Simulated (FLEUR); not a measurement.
# Fe3Ge: which magnetic order is lowest, part 2 of 2

Does Fe3Ge prefer parallel or opposed moments?

FLEUR MaX-R8.1; PBE; all-electron FLAPW, Dirac cores, scalar-relativistic bands.

So far, largest spin moment in the muffin-tin sphere (μB): step 2 (start 1: ferro +++) 2.27; step 4 (order 3, typed as antiferro q=(0,0,1/2) +-+--+) 2.13; step 5 (order 4, typed as antiferro q=(1/2,1/2,1/2) +-+-+-) 2.10.

**6. Order 5, typed as ferri ++-**

Another pattern of signs weighs the neighbour shells otherwise.

The k list default-1 (kpts.xml, not shown) is a Γ-centred 8×8×8 mesh.

inp.xml reads:

```
<?xml version="1.0" encoding="UTF-8" standalone="no"?>
<fleurInput fleurInputVersion="0.39">
   <comment>
      Fe3Ge
   </comment>
   <calculationSetup>
      <cutoffs Kmax="3.6" Gmax="10.8" GmaxXC="10.8" numbands="0"/>
      <scfLoop itmax="90" minDistance="0.00002" maxIterBroyd="15" imix="Anderson" alpha="0.05" precondParam="0.0" spinf="2.0" sdNocoIR="T"/>
      <coreElectrons ctail="T" frcor="F" kcrel="0" coretail_lmax="0"/>
      <xcFunctional name="pbe" relativisticCorrections="F"/>
      <magnetism jspins="2"/>
      <soc l_soc="F" theta="0.0" phi="0.0" spav="F"/>
      <expertModes spex="0" secvar="F"/>
      <geometryOptimization l_f="F" forcealpha="1.0" forcemix="BFGS" epsdisp="0.00001" epsforce="0.00001"/>
      <ldaU l_linMix="F" mixParam="0.05" spinf="1.0"/>
   </calculationSetup>
   <cell>
      <bzIntegration valenceElectrons="62.0" mode="hist" fermiSmearingEnergy="0.00183747">
         <kPointListSelection listName="default-1"/>
         <xi:include xmlns:xi="http://www.w3.org/2001/XInclude" href="kpts.xml"> </xi:include>
      </bzIntegration>
      <xi:include xmlns:xi="http://www.w3.org/2001/XInclude" href="sym.xml"> </xi:include>
      <bulkLattice scale="1.0">
         <bravaisMatrix>
            <row-1>    6.9173434617558840     0.0000000000000000     0.0000000000000000</row-1>
            <row-2>    0.0000000000000000     6.9173434617558840     0.0000000000000000</row-2>
            <row-3>    0.0000000000000000     0.0000000000000000     6.9173434617558840</row-3>
         </bravaisMatrix>
      </bulkLattice>
   </cell>
   <atomSpecies>
      <species name="Iron (Fe) 2.800" element="Fe" atomicNumber="26">
         <mtSphere radius="2.38" gridPoints="787" logIncrement="0.016"/>
         <atomicCutoffs lmax="8" lnonsphr="6"/>
         <electronConfig flipSpins="F">
            <coreConfig>(1s1/2) (2s1/2) (2p1/2) (2p3/2)</coreConfig>
            <valenceConfig>(3s1/2) (3p1/2) (3p3/2) (4s1/2) (3d3/2) (3d5/2)</valenceConfig>
            <stateOccupation state="(3d3/2)" spinUp="1.4" spinDown="1.0"/>
            <stateOccupation state="(3d5/2)" spinUp="3.0" spinDown="0.6"/>
         </electronConfig>
         <energyParameters s="4" p="4" d="3" f="4"/>
         <lo type="SCLO" l="0" n="3" eDeriv="0"/>
         <lo type="SCLO" l="1" n="3" eDeriv="0"/>
      </species>
      <species name="Iron (Fe) -2.800" element="Fe" atomicNumber="26">
         <mtSphere radius="2.38" gridPoints="787" logIncrement="0.016"/>
         <atomicCutoffs lmax="8" lnonsphr="6"/>
         <electronConfig flipSpins="F">
            <coreConfig>(1s1/2) (2s1/2) (2p1/2) (2p3/2)</coreConfig>
            <valenceConfig>(3s1/2) (3p1/2) (3p3/2) (4s1/2) (3d3/2) (3d5/2)</valenceConfig>
            <stateOccupation state="(3d3/2)" spinUp="1.0" spinDown="1.4"/>
            <stateOccupation state="(3d5/2)" spinUp="0.6" spinDown="3.0"/>
         </electronConfig>
         <energyParameters s="4" p="4" d="3" f="4"/>
         <lo type="SCLO" l="0" n="3" eDeriv="0"/>
         <lo type="SCLO" l="1" n="3" eDeriv="0"/>
      </species>
      <species name="Germanium (Ge)" element="Ge" atomicNumber="32">
         <mtSphere radius="2.38" gridPoints="787" logIncrement="0.016"/>
         <atomicCutoffs lmax="8" lnonsphr="6"/>
         <electronConfig flipSpins="F">
            <coreConfig>(1s1/2) (2s1/2) (2p1/2) (2p3/2) (3s1/2) (3p1/2) (3p3/2)</coreConfig>
            <valenceConfig>(4s1/2) (3d3/2) (3d5/2) (4p1/2) (4p3/2)</valenceConfig>
            <stateOccupation state="(4p1/2)" spinUp="0.333333" spinDown="0.333333"/>
            <stateOccupation state="(4p3/2)" spinUp="0.666667" spinDown="0.666667"/>
         </electronConfig>
         <energyParameters s="4" p="4" d="3" f="4"/>
      </species>
   </atomSpecies>
   <atomGroups>
      <atomGroup species="Iron (Fe) 2.800">
         <relPos label="                   1">.0000000000 1.000/2.000 1.000/2.000</relPos>
         <relPos label="                   2">1.000/2.000 1.000/2.000 .0000000000</relPos>
         <force calculate="T" relaxXYZ="TTT"/>
      </atomGroup>
      <atomGroup species="Iron (Fe) -2.800">
         <relPos label="                   3">1.000/2.000 .0000000000 1.000/2.000</relPos>
         <force calculate="T" relaxXYZ="TTT"/>
      </atomGroup>
      <atomGroup species="Germanium (Ge)">
         <relPos label="                   4">.0000000000 .0000000000 .0000000000</relPos>
         <force calculate="T" relaxXYZ="TTT"/>
      </atomGroup>
   </atomGroups>
   <output dos="F" band="F" slice="F">
      <bandDOS minEnergy="-.5*Htr" maxEnergy="0.5*Htr" sigma="0.015" storeEVData="T"/>
      <plotting iplot="0" polar="F">
         <plot TwoD="T" vec1="  1.0  0.0  0.0" vec2="  0.0  1.0  0.0" vec3="  0.0  0.0  1.0" zero="  0.0  0.0  0.0" file="plot"/>
      </plotting>
      <moessbauerParams electricFieldGradient="F" isomerShift="F" coreHyperfine="F" valenceHyperfine="F"/>
   </output>
</fleurInput>
```

crystal.txt reads:

```
Fe3Ge
&input film=F cartesian=F /
3.66050052000  0.00000000000  0.00000000000
0.00000000000  3.66050052000  0.00000000000
0.00000000000  0.00000000000  3.66050052000
1.8897261246
1.0 1.0 1.0

4
26 0.00000000000  0.50000000000  0.50000000000 : 2.800
26 0.50000000000  0.50000000000  0.00000000000 : 2.800
26 0.50000000000  0.00000000000  0.50000000000 : -2.800
32 0.00000000000  0.00000000000  0.00000000000

&kpt div1=8 div2=8 div3=8 gamma=T /
```

Run with:

```bash
OMP_NUM_THREADS=1 inpgen -f crystal.txt > inpgen.log  # inp.xml is then edited as shown
OMP_NUM_THREADS=1 mpirun -n 4 fleur_MPI > fleur.log
```

Numbers from this step:

* free energy: -161022.8024 eV
* program's band gap on this mesh (in a metal only a level spacing): 0.001776 eV
* magnetization: 2.338 μB
* final state: ferrimagnetic
* largest moment: 2.207 μB

It lies 207 meV a seeded atom over the first start, and its largest moment is 2.21 μB against 2.27 μB.

**7. Start 6: antiferro q=(0,0,1/2) +-+-+-**

An opposed order shows whether neighbours prefer unlike signs.

The cell is doubled to 8 atoms to hold this order. The mesh is halved along the doubled vector, so that both cells sample the same points. The k list default-1 (kpts.xml, not shown) is a Γ-centred 8×8×4 mesh.

Changes to inp.xml since step 6:

```diff
@@ -17,3 +17,3 @@
    <cell>
-      <bzIntegration valenceElectrons="62.0" mode="hist" fermiSmearingEnergy="0.00183747">
+      <bzIntegration valenceElectrons="124.0" mode="hist" fermiSmearingEnergy="0.00183747">
          <kPointListSelection listName="default-1"/>
@@ -26,3 +26,3 @@
             <row-2>    0.0000000000000000     6.9173434617558840     0.0000000000000000</row-2>
-            <row-3>    0.0000000000000000     0.0000000000000000     6.9173434617558840</row-3>
+            <row-3>    0.0000000000000000     0.0000000000000000    13.8346869235117680</row-3>
          </bravaisMatrix>
@@ -71,4 +71,4 @@
       <atomGroup species="Iron (Fe) 2.800">
-         <relPos label="                   1">.0000000000 1.000/2.000 1.000/2.000</relPos>
-         <relPos label="                   2">1.000/2.000 1.000/2.000 .0000000000</relPos>
+         <relPos label="                   1">.0000000000 1.000/2.000 1.000/4.000</relPos>
+         <relPos label="                   5">1.000/2.000 .0000000000 1.000/4.000</relPos>
          <force calculate="T" relaxXYZ="TTT"/>
@@ -76,3 +76,12 @@
       <atomGroup species="Iron (Fe) -2.800">
-         <relPos label="                   3">1.000/2.000 .0000000000 1.000/2.000</relPos>
+         <relPos label="                   2">.0000000000 1.000/2.000 -1.000/4.000</relPos>
+         <relPos label="                   6">1.000/2.000 .0000000000 -1.000/4.000</relPos>
+         <force calculate="T" relaxXYZ="TTT"/>
+      </atomGroup>
+      <atomGroup species="Iron (Fe) 2.800">
+         <relPos label="                   3">1.000/2.000 1.000/2.000 .0000000000</relPos>
+         <force calculate="T" relaxXYZ="TTT"/>
+      </atomGroup>
+      <atomGroup species="Iron (Fe) -2.800">
+         <relPos label="                   4">1.000/2.000 1.000/2.000 1.000/2.000</relPos>
          <force calculate="T" relaxXYZ="TTT"/>
@@ -80,3 +89,7 @@
       <atomGroup species="Germanium (Ge)">
-         <relPos label="                   4">.0000000000 .0000000000 .0000000000</relPos>
+         <relPos label="                   7">.0000000000 .0000000000 .0000000000</relPos>
+         <force calculate="T" relaxXYZ="TTT"/>
+      </atomGroup>
+      <atomGroup species="Germanium (Ge)">
+         <relPos label="                   8">.0000000000 .0000000000 1.000/2.000</relPos>
          <force calculate="T" relaxXYZ="TTT"/>
```

crystal.txt reads:

```
Fe3Ge
&input film=F cartesian=F /
3.66050052000  0.00000000000  0.00000000000
0.00000000000  3.66050052000  0.00000000000
0.00000000000  0.00000000000  7.32100104000
1.8897261246
1.0 1.0 1.0

8
26 0.00000000000  0.50000000000  0.25000000000 : 2.800
26 0.00000000000  0.50000000000  0.75000000000 : -2.800
26 0.50000000000  0.50000000000  0.00000000000 : 2.800
26 0.50000000000  0.50000000000  0.50000000000 : -2.800
26 0.50000000000  0.00000000000  0.25000000000 : 2.800
26 0.50000000000  0.00000000000  0.75000000000 : -2.800
32 0.00000000000  0.00000000000  0.00000000000
32 0.00000000000  0.00000000000  0.50000000000

&kpt div1=8 div2=8 div3=4 gamma=T /
```

Numbers from this step:

- free energy: -322046.1636 eV
- program's band gap on this mesh (in a metal only a level spacing): 6.40e-8 eV
- magnetization: 0 μB
- final state: antiferromagnetic
- largest moment: 2.307 μB

It lies 114 meV a seeded atom over the first start, and its largest moment is 2.31 μB against 2.27 μB.

**8. Run 7 (no spin polarisation)**

Without spin polarisation no moment can form, so the difference from the other runs is what forming moments gains.

The k list default-1 (kpts.xml, not shown) is a Γ-centred 8×8×8 mesh.

inp.xml reads:

```
<?xml version="1.0" encoding="UTF-8" standalone="no"?>
<fleurInput fleurInputVersion="0.39">
   <comment>
      Fe3Ge
   </comment>
   <calculationSetup>
      <cutoffs Kmax="3.6" Gmax="10.8" GmaxXC="10.8" numbands="0"/>
      <scfLoop itmax="90" minDistance="0.00002" maxIterBroyd="15" imix="Anderson" alpha="0.05" precondParam="0.0" spinf="2.0" sdNocoIR="T"/>
      <coreElectrons ctail="T" frcor="F" kcrel="0" coretail_lmax="0"/>
      <xcFunctional name="pbe" relativisticCorrections="F"/>
      <magnetism jspins="1"/>
      <soc l_soc="F" theta="0.0" phi="0.0" spav="F"/>
      <expertModes spex="0" secvar="F"/>
      <geometryOptimization l_f="F" forcealpha="1.0" forcemix="BFGS" epsdisp="0.00001" epsforce="0.00001"/>
      <ldaU l_linMix="F" mixParam="0.05" spinf="1.0"/>
   </calculationSetup>
   <cell>
      <bzIntegration valenceElectrons="62.0" mode="hist" fermiSmearingEnergy="0.00183747">
         <kPointListSelection listName="default-1"/>
         <xi:include xmlns:xi="http://www.w3.org/2001/XInclude" href="kpts.xml"> </xi:include>
      </bzIntegration>
      <xi:include xmlns:xi="http://www.w3.org/2001/XInclude" href="sym.xml"> </xi:include>
      <bulkLattice scale="1.0">
         <bravaisMatrix>
            <row-1>    6.9173434617558840     0.0000000000000000     0.0000000000000000</row-1>
            <row-2>    0.0000000000000000     6.9173434617558840     0.0000000000000000</row-2>
            <row-3>    0.0000000000000000     0.0000000000000000     6.9173434617558840</row-3>
         </bravaisMatrix>
      </bulkLattice>
   </cell>
   <atomSpecies>
      <species name="Iron (Fe)" element="Fe" atomicNumber="26">
         <mtSphere radius="2.38" gridPoints="787" logIncrement="0.016"/>
         <atomicCutoffs lmax="8" lnonsphr="6"/>
         <electronConfig flipSpins="F">
            <coreConfig>(1s1/2) (2s1/2) (2p1/2) (2p3/2)</coreConfig>
            <valenceConfig>(3s1/2) (3p1/2) (3p3/2) (4s1/2) (3d3/2) (3d5/2)</valenceConfig>
            <stateOccupation state="(3d3/2)" spinUp="1.200000" spinDown="1.200000"/>
            <stateOccupation state="(3d5/2)" spinUp="1.800000" spinDown="1.800000"/>
         </electronConfig>
         <energyParameters s="4" p="4" d="3" f="4"/>
         <lo type="SCLO" l="0" n="3" eDeriv="0"/>
         <lo type="SCLO" l="1" n="3" eDeriv="0"/>
      </species>
      <species name="Germanium (Ge)" element="Ge" atomicNumber="32">
         <mtSphere radius="2.38" gridPoints="787" logIncrement="0.016"/>
         <atomicCutoffs lmax="8" lnonsphr="6"/>
         <electronConfig flipSpins="F">
            <coreConfig>(1s1/2) (2s1/2) (2p1/2) (2p3/2) (3s1/2) (3p1/2) (3p3/2)</coreConfig>
            <valenceConfig>(4s1/2) (3d3/2) (3d5/2) (4p1/2) (4p3/2)</valenceConfig>
            <stateOccupation state="(4p1/2)" spinUp="0.333333" spinDown="0.333333"/>
            <stateOccupation state="(4p3/2)" spinUp="0.666667" spinDown="0.666667"/>
         </electronConfig>
         <energyParameters s="4" p="4" d="3" f="4"/>
      </species>
   </atomSpecies>
   <atomGroups>
      <atomGroup species="Iron (Fe)">
         <relPos label="                   1">.0000000000 1.000/2.000 1.000/2.000</relPos>
         <relPos label="                   2">1.000/2.000 1.000/2.000 .0000000000</relPos>
         <relPos label="                   3">1.000/2.000 .0000000000 1.000/2.000</relPos>
         <force calculate="T" relaxXYZ="TTT"/>
      </atomGroup>
      <atomGroup species="Germanium (Ge)">
         <relPos label="                   4">.0000000000 .0000000000 .0000000000</relPos>
         <force calculate="T" relaxXYZ="TTT"/>
      </atomGroup>
   </atomGroups>
   <output dos="F" band="F" slice="F">
      <bandDOS minEnergy="-.5*Htr" maxEnergy="0.5*Htr" sigma="0.015" storeEVData="T"/>
      <plotting iplot="0" polar="F">
         <plot TwoD="T" vec1="  1.0  0.0  0.0" vec2="  0.0  1.0  0.0" vec3="  0.0  0.0  1.0" zero="  0.0  0.0  0.0" file="plot"/>
      </plotting>
      <moessbauerParams electricFieldGradient="F" isomerShift="F" coreHyperfine="F" valenceHyperfine="F"/>
   </output>
</fleurInput>
```

crystal.txt reads:

```
Fe3Ge
&input film=F cartesian=F /
3.66050052000  0.00000000000  0.00000000000
0.00000000000  3.66050052000  0.00000000000
0.00000000000  0.00000000000  3.66050052000
1.8897261246
1.0 1.0 1.0

4
26 0.00000000000  0.50000000000  0.50000000000
26 0.50000000000  0.50000000000  0.00000000000
26 0.50000000000  0.00000000000  0.50000000000
32 0.00000000000  0.00000000000  0.00000000000

&kpt div1=8 div2=8 div3=8 gamma=T /
```

This step gave:

```
free energy                                                       : -161021.9761 eV
program's band gap on this mesh (in a metal only a level spacing) : 0.01062 eV
final state                                                       : non-magnetic (no spin polarisation)
```

It lies 483 meV a seeded atom over the first start.

**9. Ranking**

Free energies are divided by the number of seeded atoms, so that cells of unlike size compare. Wavevectors q in the names are fractions of the primitive cell's reciprocal vectors.

Orders:

| start | final state | typed order kept | energy over the lowest (meV a seeded atom) | largest sphere moment (μB) | net moment (μB a primitive cell) | mesh matched |
| --- | --- | --- | --- | --- | --- | --- |
| ferro +++ | ferromagnetic, with opposed induced moments | yes | 0 | 2.27 | 6.567 | yes |
| antiferro q=(0,0,1/2) +-+--+ | antiferromagnetic | yes | 203.8 | 2.132 | 0 | yes |
| antiferro q=(1/2,1/2,1/2) +-+-+- | antiferromagnetic | yes | 143.1 | 2.099 | 0 | yes |
| ferri ++- | ferrimagnetic | yes | 207.4 | 2.207 | 2.338 | yes |
| antiferro q=(0,0,1/2) +-+-+- | antiferromagnetic | yes | 114.3 | 2.307 | 0 | yes |
| no spin polarisation | non-magnetic | - | 482.8 | 0 | 0 | yes |

**10. Summary of results**

* lowest state found: ferromagnetic (typed ferro +++)
* largest site spin moment: 2.27 μB
* next finished state: antiferromagnetic, 114 meV a seeded atom higher
* energy gained by spin polarisation: 483 meV a seeded atom

The lowest state found is ferromagnetic, reached from the start ferro +++, with moments up to 2.27 μB. The next finished state costs 114 meV a seeded atom. 1 start gave no converged result and is missing from the ranking; where cut off, the energy had nearly settled 149 meV a seeded atom over the lowest. This is the lowest of 6 finished starts, no proof of the ground state.

[Logs and program files are shortened in this print: banners, set-up blocks, solver, clock and traceback lines can be left out without a mark of their own.]

[Logs are printed without paths, hosts, clocks, repeated set-up lines and the standing remarks that a program may print on its own settings, such as how far it seeks lower states.]

[Hosts, paths, dates, database ids (printed as entryN), source tags and the programs' standing remarks are cut or masked in the printed files.]

[Where a cell is said to come from a database of computed structures, the database is the Materials Project.]
